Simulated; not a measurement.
# Rb2CuF4: parallel and opposed starts, part 2 of 2

Aim: find out whether Rb2CuF4 carries moments, and which collinear order costs least.

Plane-wave spin-polarised DFT; first run at PBE with U = 6 eV on Cu d; each input names its own settings.

So far, largest site moment (μB): step 2 (run 1 (ferro +)) 0.788; step 3 (run 2 (antiferro q=(0,0,1/2) +−)) 0.777.

In doubt: couplings from runs with rigid moments are approximate, which bears on exchange couplings and what follows from them.

## 4. Run 3 (antiferro q=(0,1/2,0) +−)

Level of this step: PBE with U = 6 eV on Cu d; plane-wave spin-polarised DFT, collinear, default PAW files, self-consistent single point.

A self-consistent run from these starting moments shows which magnetic state they lead to.

The shells start from the occupation matrices of the lowest run so far, in the hope that the orders share one orbital state.

This order needs a doubled cell of 14 atoms.

This run holds the same structure in another cell (b 7.261 → 14.522 Å, c 14.522 → 7.261 Å).

The input, input.yaml:

```yaml
crystal:
  lattice:
    - [-2.09759243, 2.09759243, 6.6272784854]
    - [4.19518486, -4.19518486, 13.2545569708]
    - [2.09759243, 2.09759243, -6.6272784854]
  atoms:
    - { symbol: Rb, position: [0.35661587, 0.178307935, 0.0] }
    - { symbol: Rb, position: [0.35661587, 0.678307935, 0.0] }
    - { symbol: Rb, position: [0.64338413, 0.321692065, 0.0] }
    - { symbol: Rb, position: [0.64338413, 0.821692065, 0.0] }
    - { symbol: Cu, position: [0.0, 0.0, 0.0], spin: 1.0 }
    - { symbol: Cu, position: [0.0, 0.5, 0.0], spin: -1.0 }
    - { symbol: F, position: [0.14435523, 0.072177615, 0.0] }
    - { symbol: F, position: [0.14435523, 0.572177615, 0.0] }
    - { symbol: F, position: [0.85564477, 0.427822385, 0.0] }
    - { symbol: F, position: [0.85564477, 0.927822385, 0.0] }
    - { symbol: F, position: [0.5, 0.0, 0.5] }
    - { symbol: F, position: [0.5, 0.5, 0.5] }
    - { symbol: F, position: [0.0, 0.25, 0.5] }
    - { symbol: F, position: [0.0, 0.75, 0.5] }
magnetization:
  spin_polarized: true
kpoints:
  mp_grid: { grid: [10, 5, 10] }
hamiltonian:
  xc: pbe
  hubbard:
    occupation_matrices:
      a2_more:
        matrix:
          - [0.9912, 0.0, 0.0, 0.0, 0.0]
          - [0.0, 0.997, 0.0, 0.0, 0.0]
          - [0.0, 0.0, 0.997, 0.0, 0.0]
          - [0.0, 0.0, 0.0, 0.9937, 0.0]
          - [0.0, 0.0, 0.0, 0.0, 0.998]
      a2_less:
        matrix:
          - [0.2253, 0.0, 0.0, 0.0, 0.0]
          - [0.0, 0.9975, 0.0, 0.0, 0.0]
          - [0.0, 0.0, 0.9975, 0.0, 0.0]
          - [0.0, 0.0, 0.0, 0.996, 0.0]
          - [0.0, 0.0, 0.0, 0.0, 0.998]
    sites:
      - { site: 4, l: d, u_eff: 6.0, starting_ns: [{ spin: up, occupation_matrix: a2_more }, { spin: down, occupation_matrix: a2_less }] }
      - { site: 5, l: d, u_eff: 6.0, starting_ns: [{ spin: up, occupation_matrix: a2_less }, { spin: down, occupation_matrix: a2_more }] }
    projectors: ortho-atomic
scf:
  occupations: { method: fermi_dirac, width: 0.1 }
  lower_state_search: "off"
checkpoint:
  write: ground.run
  compress: false
  write_wavefunctions: false
  write_every: 100000
```

Run with:

```bash
dft run input.yaml --threads 4 --pin off --max-ram 8192MiB --backend cpu --events-out ev --progress --plain --runs-dir out
```

Numbers of over 12 decimals in the logs are rounded to 6 here.

Log:

```text
[...]
Crystal: 14 atoms, lattice volume = 233.275 Å³
Basis set: ecut = 420 eV, 4517 PW (Γ), FFT grids on a1+a3, a2+2a3, a3
Bands: 80, of which v1, the nominal top of the filled ones, is band 65 counted from 1 (64 counted from 0)
Symmetry: 4 space group operations
[...]
k-points: 141 of 500
[...]
Starting moments: Σ|m| = 2 μB on 2 of 14 sites
[...]
Free energy (F): -32794.164465 eV
[...]
Internal energy: -32794.164447 eV  (E = F + TS)
E sigma→0 (E₀):  -32794.164456 eV
Entropy (-TS):   -0.000018 eV (-0.001 meV/atom)
Fermi energy:    5.426481 eV
[...]
--- Specified on-site occupations, and those of the state reported ---
  electrons in the specified blocks: 18.3824 specified, 18.3833 found
[...]
Occupation matrices written to <dir>
[key lines of the parts left out:]
SCF converged after 22 iterations
Magnetization: 0.0000 μB (65.0000 up, 65.0000 down)
```

It took 1.7 min on 4 threads of Arm Neoverse V1, shared host; peak memory 3.5 GiB.

Site moment by atom:

```csv
atom,site moment (μB)
Rb1,0.001
Rb2,-0.001
Rb3,-0.001
Rb4,0.001
Cu5,0.781
Cu6,-0.781
F7,0.053
F8,-0.053
F9,-0.053
F10,0.053
F11,0.031
F12,-0.031
F13,0.000
F14,0.000
```

The run ends antiferromagnetic, with moments up to 0.781 μB, 0.738 meV an atom below the first run in free energy.

## 5. Run 4 (ferro +)

The same order again, its shells started from the orbital state of the lowest run.

The input, input.yaml:

```yaml
crystal:
  lattice:
    - [-2.09759243, 2.09759243, 6.6272784854]
    - [2.09759243, -2.09759243, 6.6272784854]
    - [2.09759243, 2.09759243, -6.6272784854]
  atoms:
    - { symbol: Rb, position: [0.35661587, 0.35661587, 0.0] }
    - { symbol: Rb, position: [0.64338413, 0.64338413, 0.0] }
    - { symbol: Cu, position: [0.0, 0.0, 0.0], spin: 1.0 }
    - { symbol: F, position: [0.14435523, 0.14435523, 0.0] }
    - { symbol: F, position: [0.85564477, 0.85564477, 0.0] }
    - { symbol: F, position: [0.5, 0.0, 0.5] }
    - { symbol: F, position: [0.0, 0.5, 0.5] }
magnetization:
  spin_polarized: true
kpoints:
  mp_grid: { grid: [10, 10, 10] }
hamiltonian:
  xc: pbe
  hubbard:
    occupation_matrices:
      a2_more:
        matrix:
          - [0.9912, 0.0, 0.0, 0.0, 0.0]
          - [0.0, 0.997, 0.0, 0.0, 0.0]
          - [0.0, 0.0, 0.997, 0.0, 0.0]
          - [0.0, 0.0, 0.0, 0.9937, 0.0]
          - [0.0, 0.0, 0.0, 0.0, 0.998]
      a2_less:
        matrix:
          - [0.2253, 0.0, 0.0, 0.0, 0.0]
          - [0.0, 0.9975, 0.0, 0.0, 0.0]
          - [0.0, 0.0, 0.9975, 0.0, 0.0]
          - [0.0, 0.0, 0.0, 0.996, 0.0]
          - [0.0, 0.0, 0.0, 0.0, 0.998]
    sites:
      - { site: 2, l: d, u_eff: 6.0, starting_ns: [{ spin: up, occupation_matrix: a2_more }, { spin: down, occupation_matrix: a2_less }] }
    projectors: ortho-atomic
scf:
  occupations: { method: fermi_dirac, width: 0.1 }
  lower_state_search: "off"
checkpoint:
  write: ground.run
  compress: false
  write_wavefunctions: false
  write_every: 100000
```

Log:

```text
[...]
Crystal: 7 atoms, lattice volume = 116.637 Å³
Basis set: ecut = 420 eV, 2251 PW (Γ), FFT grids on a1+a3, a2+a3, a3
Bands: 40, of which v1, the nominal top of the filled ones, is band 33 counted from 1 (32 counted from 0)
Symmetry: 16 space group operations
[...]
k-points: 102 of 1000
[...]
Starting moments: Σ|m| = 1 μB on 1 of 7 sites
[...]
Free energy (F): -16397.077066 eV
[...]
Internal energy: -16397.077041 eV  (E = F + TS)
E sigma→0 (E₀):  -16397.077053 eV
Entropy (-TS):   -0.000025 eV (-0.004 meV/atom)
Fermi energy:    5.382618 eV
[...]
--- Specified on-site occupations, and those of the state reported ---
  electrons in the specified blocks: 9.1912 specified, 9.1892 found
[...]
Occupation matrices written to <dir>
[key lines of the parts left out:]
SCF converged after 19 iterations
Magnetization: 1.0000 μB (33.0000 up, 32.0000 down)
```

Wall time 29 s (4 threads); peak memory 0.99 GiB.

The run ends ferromagnetic, with moments up to 0.788 μB.

It ends on the same state as the earlier run of this order.

## 6. The states side by side

Lowest of the starts tried; no proof of the ground state. Ranking, by row:

```
             typed order        final state  order kept  energy over the lowest (meV an atom)  energy (meV a magnetic atom)  largest moment (μB)  net moment (μB a cell)  atoms
antiferro q=(0,0,1/2) +-  antiferromagnetic         yes                                     0                             0                0.777                       0     14
antiferro q=(0,1/2,0) +-  antiferromagnetic         yes                                 0.339                         2.375                0.781                       0     14
                 ferro +      ferromagnetic         yes                                 1.077                         7.542                0.788                       1      7
```

## 7. Against a Heisenberg model

Couplings from a run on the lowest state (rigid moments), for some of the shells:

```csv
pair,distance (Å),mean J (meV),range within the shell (meV)
Cu–Cu,4.20,-1.15,0
Cu–Cu,5.93,-0.143,0
Cu–Cu,7.26,5.0e-5,0
Cu–Cu,8.39,0.00216,0
Cu–Cu,9.38,2.5e-5,0
```

With E = −Σ J e·e over ordered pairs, summed pair by pair out to 11.10 Å, the orders cost (meV a magnetic atom):

| typed order | self-consistent | from the couplings |
| --- | --- | --- |
| antiferro q=(0,0,1/2) +- | 0.0 | 0.0 |
| antiferro q=(0,1/2,0) +- | 2.4 | 3.4 |
| ferro + | 7.5 | 9.2 |

## 8. Outcome

```json
{"lowest state found": "antiferromagnetic (typed antiferro q=(0,0,1/2) +−)", "largest site moment in that state": "0.777 μB", "net moment a cell in that state": "0 μB", "next state": "antiferromagnetic, 2.38 meV a magnetic atom higher"}
```

What this shows: Of the runs that finished, the antiferromagnetic state from the start «antiferro q=(0,0,1/2) +−» lies lowest, with moments up to 0.777 μB, 2.4 meV a magnetic atom below the next, another antiferromagnetic state. The moments on Cu change by no more than 2 % between the orders, so they keep their size. The couplings rank the orders as the self-consistent runs do; the largest miss is 1.62 meV, on an order at 7.54 meV.

**Limits.** Only the starts of this study were tried; further patterns, canted and longer-period orders are not in the ranking. The cell is a computed entry of a database, at its computed volume; whether it is the phase that this substance takes at low temperature was not checked, so the results belong to this structure alone. The program's own search for lower states was off in the run that this rests on.

[Logs and program files are shortened in this print: banners, set-up blocks, solver, clock and traceback lines can be left out without a mark of their own.]

[Logs are printed without paths, hosts, clocks, repeated set-up lines and the standing remarks that a program may print on its own settings, such as how far it seeks lower states.]

[Hosts, paths, dates, database ids (printed as entryN), source tags and the programs' standing remarks are cut or masked in the printed files.]

[Where a cell is said to come from a database of computed structures, the database is the Materials Project.]
